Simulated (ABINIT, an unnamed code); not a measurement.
# Ta (Im-3m): electron-phonon coupling, part 4 of 6

Wanted: the coupling constant λ of Ta (Im-3m) at ambient pressure.

ABINIT 10.8.3; DFT PBE, scalar-relativistic, plane waves, PseudoDojo norm-conserving pseudopotentials.

So far. Step 7 (Interpolated phonon bands): All branches are real along the path. Step 8 (Density of states): At 300 K the heat capacity has reached 97 % of the Dulong-Petit value. The relaxed cell has a = 3.320 Å (conventional setting).

### 10. Coupling on the Fermi surface

The double-delta sum over the Fermi surface is done by tetrahedra, which need no width.

Contents of eph.abi:

```
# electron-phonon driver
optdriver 7
eph_task 1
getwfk_filepath "nscfo_WFK"
getddb_filepath "all_DDB"
getdvdb_filepath "all_DVDB"
ddb_ngqpt 4 4 4
eph_intmeth 2
eph_fsewin 0.15
symdynmat 0
dipdip 0
dipquad 0
quadquad 0
ph_ngqpt 12 12 12
ph_nqshift 1
ph_qshift 0.0 0.0 0.0
ph_intmeth 1
ph_smear 3.0 meV
ph_ndivsm 8
ph_nqpath 6
ph_qpath 
    0.0 0.0 0.0
    0.5 -0.5 0.5
    0.0 0.0 0.5
    0.0 0.0 0.0
    0.25 0.25 0.25
    0.5 -0.5 0.5
prtphdos 0

# basis, mesh and filling
ecut 25.0
ngkpt 24 24 24
nshiftk 1
shiftk 0.0 0.0 0.0
istwfk *1
occopt 7
tsmear 0.01
nband 12
nstep 100
diemac 1000000.0
prtebands 0
prtgsr 0

# cell and atoms
acell 5.43274471 5.43274471 5.43274471
rprim 
    -0.5773502692 0.5773502692 0.5773502692
    0.5773502692 -0.5773502692 0.5773502692
    0.5773502692 0.5773502692 -0.5773502692
ntypat 1
znucl 73
natom 1
typat 1
xred 
    0.0 0.0 0.0
pp_dirpath "./pseudo"
pseudos "Ta.upf"
```

Launch:

```
> mrgdv merge all_DVDB dfpt_gammao_POT1 dfpt_qo_DS1_POT1 dfpt_qo_DS1_POT2 dfpt_qo_DS2_POT1 dfpt_qo_DS2_POT2 dfpt_qo_DS3_POT1 dfpt_qo_DS3_POT3 dfpt_qo_DS4_POT1 dfpt_qo_DS5_POT1 dfpt_qo_DS6_POT1 dfpt_qo_DS6_POT3 dfpt_qo_DS7_POT1
> OMP_NUM_THREADS=1 mpirun -n 4 abinit eph.abi > eph.log
```

eph.abo, the main output file:

```text
[banners, grids, parts of the stress and lines that vanish by symmetry left out]
- input  file    -> eph.abi
- output file    -> eph.abo
- root for input  files -> ephi
- root for output files -> epho

 Symmetries : space group Im -3 m (#229); Bravais cI (body-center cubic)
================================================================================
 Values of the parameters that define the memory need of the present run
     intxc =       0    ionmov =       0      iscf =       7    lmnmax =       8
     lnmax =       8     mgfft =      27  mpssoang =       4    mqgrid =    3001
     natom =       1  nloc_mem =       1    nspden =       1   nspinor =       1
    nsppol =       1      nsym =      48    n1xccc =    2501    ntypat =       1
    occopt =       7   xclevel =       2
-    mband =          12        mffmem =           1         mkmem =         104
       mpw =         749          nfft =       19683          nkpt =         413
================================================================================
================================================================================

--------------------------------------------------------------------------------
------------- Echo of variables that govern the present computation ------------
--------------------------------------------------------------------------------
-
- outvars: echo of selected default values
-   iomode0 =  0 , fftalg0 =312 , wfoptalg0 =  0
-
- outvars: echo of global parameters not present in the input file
-  max_nthreads =    1
-
 -outvars: echo values of preprocessed input variables --------
            acell      5.4327447100E+00  5.4327447100E+00  5.4327447100E+00 Bohr
              amu      1.80947900E+02
        ddb_ngqpt        4    4    4
           dipdip           0
          dipquad           0
             ecut      2.50000000E+01 Hartree
       eph_fsewin      1.50000000E-01 Hartree
-          fftalg         312
           istwfk        1    0    0    0    0    0    0    0    0    0
                         0    0    1    0    0    0    0    0    0    0
                         0    0    0    0    0    0    0    0    0    0
                         0    0    0    0    0    0    0    0    0    0
                         0    0    0    0    0    0    0    0    0    0
                       outvar_i_n : Printing only first  50 k-points.
              ixc     -101130
              kpt      0.00000000E+00  0.00000000E+00  0.00000000E+00
                       4.16666667E-02  0.00000000E+00  0.00000000E+00
                       8.33333333E-02  0.00000000E+00  0.00000000E+00
                       1.25000000E-01  0.00000000E+00  0.00000000E+00
                       [...]
                       outvar_i_n : Printing only first  50 k-points.
         kptrlatt       24    0    0      0   24    0      0    0   24
          kptrlen      1.30385873E+02
P           mkmem         104
            natom           1
            nband          12
            ngfft          27      27      27
             nkpt         413
            nstep         100
             nsym          48
           ntypat           1
              occ      2.000000  2.000000  2.000000  2.000000  2.000000  2.000000
                       1.000000  0.000000  0.000000  0.000000  0.000000  0.000000
                       2.000000  2.000000  2.000000  2.000000  2.000000  2.000000
                       1.000000  0.000000  0.000000  0.000000  0.000000  0.000000
                       [...]
                       prtocc : prtvol=0, do not print more k-points.
           occopt           7
        optdriver           7
       ph_intmeth        1
        ph_ndivsm           8
         ph_ngqpt       12   12   12
        ph_nqpath           6
         ph_smear      1.10247967E-04 Hartree
        prtebands           0
           prtgsr           0
         prtphdos           0
         quadquad           0
            rprim     -5.7735026920E-01  5.7735026920E-01  5.7735026920E-01
                       5.7735026920E-01 -5.7735026920E-01  5.7735026920E-01
                       5.7735026920E-01  5.7735026920E-01 -5.7735026920E-01
          spgroup         229
        symdynmat        0
           symrel      1  0  0   0  1  0   0  0  1      -1  0  0   0 -1  0   0  0 -1
                      -1 -1 -1   0  0  1   0  1  0       1  1  1   0  0 -1   0 -1  0
                       0  1  0   1  0  0  -1 -1 -1       0 -1  0  -1  0  0   1  1  1
                       0  0  1  -1 -1 -1   1  0  0       0  0 -1   1  1  1  -1  0  0
                       [...]
            typat      1
              wtk        0.00007    0.00087    0.00087    0.00087    0.00087    0.00087
                         0.00087    0.00087    0.00087    0.00087    0.00087    0.00087
                         0.00043    0.00174    0.00347    0.00347    0.00347    0.00347
                         0.00347    0.00347    0.00347    0.00347    0.00347    0.00347
                       [...]
                       outvars : Printing only first  50 k-points.
            znucl       73.00000

================================================================================

 chkinp: Checking input parameters for consistency.

================================================================================
== DATASET  1 ==================================================================
-   mpi_nproc: 4, omp_nthreads: 1 (-1 if OMP is not activated)

--- !DatasetInfo
iteration_state: {dtset: 1, }
dimensions: {natom: 1, nkpt: 413, mband: 12, nsppol: 1, nspinor: 1, nspden: 1, mpw: 749, }
cutoff_energies: {ecut:  25.0, pawecutdg:  -1.0, }
electrons: {nelect:   1.30000000E+01, charge:   0.00000000E+00, occopt:   7.00000000E+00, tsmear:   1.00000000E-02, }
meta: {optdriver: 7, eph_task: 1, }
...

 mkfilename: getwfk from: nscfo_WFK

 mkfilename: getddb from: all_DDB

 mkfilename: getdvdb from: all_DVDB

- Reading GS states from WFK file: nscfo_WFK
- Reading DDB from file: all_DDB
- Reading DVDB from file: all_DVDB

  ==== Info on the Cryst% object ====
 Real(R)+Recip(G) space primitive vectors, cartesian coordinates (Bohr,Bohr^-1):
 R(1)= -3.1365966  3.1365966  3.1365966  G(1)=  0.0000000  0.1594084  0.1594084
 R(2)=  3.1365966 -3.1365966  3.1365966  G(2)=  0.1594084  0.0000000  0.1594084
 R(3)=  3.1365966  3.1365966 -3.1365966  G(3)=  0.1594084  0.1594084  0.0000000
 Unit cell volume ucvol=  1.2343434E+02 bohr^3
 Angles (23,13,12)=  1.09471221E+02  1.09471221E+02  1.09471221E+02 degrees
 Time-reversal symmetry is present
 Reduced atomic positions [iatom, xred, symbol]:
    1)    0.0000000  0.0000000  0.0000000  Ta

 DDB file with 8 blocks has been read.
- Cannot find dielectric tensor and Born effective charges in DDB file: all_DDB
 Values initialized with zeros.
- Cannot find quadrupole tensor in DDB file: all_DDB
 Values initialized with zeros.
       Homogeneous q point set in the B.Z.
 Grid q points  :       64
  1)   0.00000000E+00  0.00000000E+00  0.00000000E+00
  2)   2.50000000E-01  0.00000000E+00  0.00000000E+00
  3)   5.00000000E-01  0.00000000E+00  0.00000000E+00
  4)  -2.50000000E-01  0.00000000E+00  0.00000000E+00
  5)   0.00000000E+00  2.50000000E-01  0.00000000E+00
  6)   2.50000000E-01  2.50000000E-01  0.00000000E+00
  7)   5.00000000E-01  2.50000000E-01  0.00000000E+00
  8)  -2.50000000E-01  2.50000000E-01  0.00000000E+00
  9)   0.00000000E+00  5.00000000E-01  0.00000000E+00
 10)   2.50000000E-01  5.00000000E-01  0.00000000E+00
 11)   5.00000000E-01  5.00000000E-01  0.00000000E+00
 12)  -2.50000000E-01  5.00000000E-01  0.00000000E+00
 13)   0.00000000E+00 -2.50000000E-01  0.00000000E+00
 14)   2.50000000E-01 -2.50000000E-01  0.00000000E+00
[...]
58)   2.50000000E-01  5.00000000E-01 -2.50000000E-01
 59)   5.00000000E-01  5.00000000E-01 -2.50000000E-01
 60)  -2.50000000E-01  5.00000000E-01 -2.50000000E-01
 61)   0.00000000E+00 -2.50000000E-01 -2.50000000E-01
 62)   2.50000000E-01 -2.50000000E-01 -2.50000000E-01
 63)   5.00000000E-01 -2.50000000E-01 -2.50000000E-01
 64)  -2.50000000E-01 -2.50000000E-01 -2.50000000E-01

 The interatomic forces have been obtained

--- Pseudopotential description ------------------------------------------------
- pspini: atom type   1  psp file is ./pseudo/Ta.upf

   2.81919910E+02                                ecore*ucvol(ha*bohr**3)
--------------------------------------------------------------------------------

 Linear tetrahedron method.
 Mesh step:  10.0 (meV) with npts: 9486
 From emin: -59.2 to emax:  35.6 (eV)
 Number of k-points in the IBZ: 413
 Fermi level:   1.33309531E+01 (eV)
 Total electron DOS at Fermi level in states/eV:   1.35745470E+00
 Total number of electrons at eF:   13.0

- Writing electron DOS to file: epho_EDOS

 ==== Fermi surface info ====
 FS integration done with tetrahedron method
 Total number of k-points in the full mesh: 13824
 For spin: 1
    Number of BZ k-points close to the Fermi surface: 13824 [100.0 %]
    Maximum number of bands crossing the Fermi level: 6
    min band: 5
    Max band: 10

 q-point =    0.000000E+00    0.000000E+00    0.000000E+00
 Mode number    Frequency (Ha)  Linewidth (Ha)  Lambda(q,n)
    1        0.000000E+00    0.000000E+00    0.000000E+00
    2        0.000000E+00    0.000000E+00    0.000000E+00
    3        0.000000E+00    0.000000E+00    0.000000E+00

 q-point =    2.500000E-01    0.000000E+00    0.000000E+00
 Mode number    Frequency (Ha)  Linewidth (Ha)  Lambda(q,n)
    1        2.668800E-04    2.953058E-06    3.572845E-01
    2        3.435679E-04    2.330127E-06    1.701095E-01
    3        5.075084E-04    1.154015E-05    3.860994E-01

 q-point =    5.000000E-01    0.000000E+00    0.000000E+00
 Mode number    Frequency (Ha)  Linewidth (Ha)  Lambda(q,n)
    1        3.978816E-04    4.416673E-06    2.404151E-01
    2        6.217714E-04    1.227018E-05    2.735039E-01
    3        6.418209E-04    4.901625E-06    1.025384E-01

 q-point =    2.500000E-01    2.500000E-01    0.000000E+00
 Mode number    Frequency (Ha)  Linewidth (Ha)  Lambda(q,n)
    1        4.108659E-04    5.606135E-06    2.861789E-01
    2        4.641436E-04    8.728671E-06    3.491544E-01
    3        6.609999E-04    6.994200E-06    1.379461E-01

 q-point =    2.500000E-01    2.500000E-01    2.500000E-01
 Mode number    Frequency (Ha)  Linewidth (Ha)  Lambda(q,n)
    1        5.418124E-04    1.524324E-05    4.474593E-01
    2        5.418124E-04    1.524288E-05    4.474488E-01
[...]
q-point =   -2.500000E-01    2.500000E-01    2.500000E-01
 Mode number    Frequency (Ha)  Linewidth (Ha)  Lambda(q,n)
[...]
3        6.355656E-04    1.190446E-05    2.539586E-01

 q-point =    5.000000E-01    5.000000E-01    2.500000E-01
 Mode number    Frequency (Ha)  Linewidth (Ha)  Lambda(q,n)
    1        5.162600E-04    1.396982E-05    4.516770E-01
    2        6.377906E-04    1.165246E-05    2.468514E-01
    3        6.937306E-04    3.913110E-06    7.006715E-02

 q-point =    5.000000E-01    5.000000E-01    5.000000E-01
 Mode number    Frequency (Ha)  Linewidth (Ha)  Lambda(q,n)
    1        7.443077E-04    1.635446E-06    2.543931E-02
    2        7.443077E-04    1.635300E-06    2.543704E-02
    3        7.443077E-04    2.431214E-06    3.781745E-02

 lambda=   0.7899

== END DATASET(S) ==============================================================
================================================================================

 -outvars: echo values of variables after computation
            acell      5.4327447100E+00  5.4327447100E+00  5.4327447100E+00 Bohr
           etotal      0.0000000000E+00
            fcart      0.0000000000E+00  0.0000000000E+00  0.0000000000E+00
           strten      0.0000000000E+00  0.0000000000E+00  0.0000000000E+00
================================================================================
```

Read from the output:

* electron-phonon coupling constant: 0.7899
* density of states at the Fermi level: 1.357 states/eV/cell
* logarithmic mean frequency weighted by the coupling: 149.8 K

Couplings of single modes at the solved wavevectors; frequencies and widths converted from Hartree. Mode couplings:

| q (fractions) | mode | frequency (cm⁻¹) | lambda | linewidth (GHz) |
| --- | --- | --- | --- | --- |
| 0.25 0 0 | 1 | 58.6 | 0.3573 | 19.43 |
| 0.25 0 0 | 2 | 75.4 | 0.1701 | 15.33 |
| 0.25 0 0 | 3 | 111.4 | 0.3861 | 75.93 |
| 0.5 0 0 | 1 | 87.3 | 0.2404 | 29.06 |
| 0.5 0 0 | 2 | 136.5 | 0.2735 | 80.73 |
| 0.5 0 0 | 3 | 140.9 | 0.1025 | 32.25 |
| 0.25 0.25 0 | 1 | 90.2 | 0.2862 | 36.89 |
| 0.25 0.25 0 | 2 | 101.9 | 0.3492 | 57.43 |
| 0.25 0.25 0 | 3 | 145.1 | 0.1379 | 46.02 |
| 0.25 0.25 0.25 | 1 | 118.9 | 0.4475 | 100.3 |
| 0.25 0.25 0.25 | 2 | 118.9 | 0.4474 | 100.3 |
| 0.25 0.25 0.25 | 3 | 118.9 | 0.4465 | 100.1 |
| -0.25 0.25 0.25 | 1 | 104.3 | 0.3182 | 54.89 |
| -0.25 0.25 0.25 | 2 | 104.3 | 0.3175 | 54.76 |
| -0.25 0.25 0.25 | 3 | 139.5 | 0.254 | 78.33 |
| 0.5 0.5 0.25 | 1 | 113.3 | 0.4517 | 91.92 |
| 0.5 0.5 0.25 | 2 | 140 | 0.2469 | 76.67 |
| 0.5 0.5 0.25 | 3 | 152.3 | 0.0701 | 25.75 |
| 0.5 0.5 0.5 | 1 | 163.4 | 0.0254 | 10.76 |
| 0.5 0.5 0.5 | 2 | 163.4 | 0.0254 | 10.76 |
| 0.5 0.5 0.5 | 3 | 163.4 | 0.0378 | 16 |

ω_log is not in the output file: it is worked out here from the mode couplings with the weights of the stars. The run also writes an interpolated α²F; it is smeared by 3 meV, which distorts soft spectra, and is not used here.

λ sums to 0.79 on the q mesh, where the acoustic modes at Γ count as zero; the strongest single coupling, 0.45, is that of mode 1 at q = (0.5 0.5 0.25) (the Gaussian sums give totals of 0.89 and 0.91).

[end of part 4 of 6]

[Host names and launcher messages were left out of these logs when they were recorded.]

[Logs are printed without paths, hosts, clocks, repeated set-up lines and the standing remarks that a program may print on its own settings, such as how far it seeks lower states.]

[Hosts, paths, dates, database ids (printed as entryN), source tags and the programs' standing remarks are cut or masked in the printed files.]
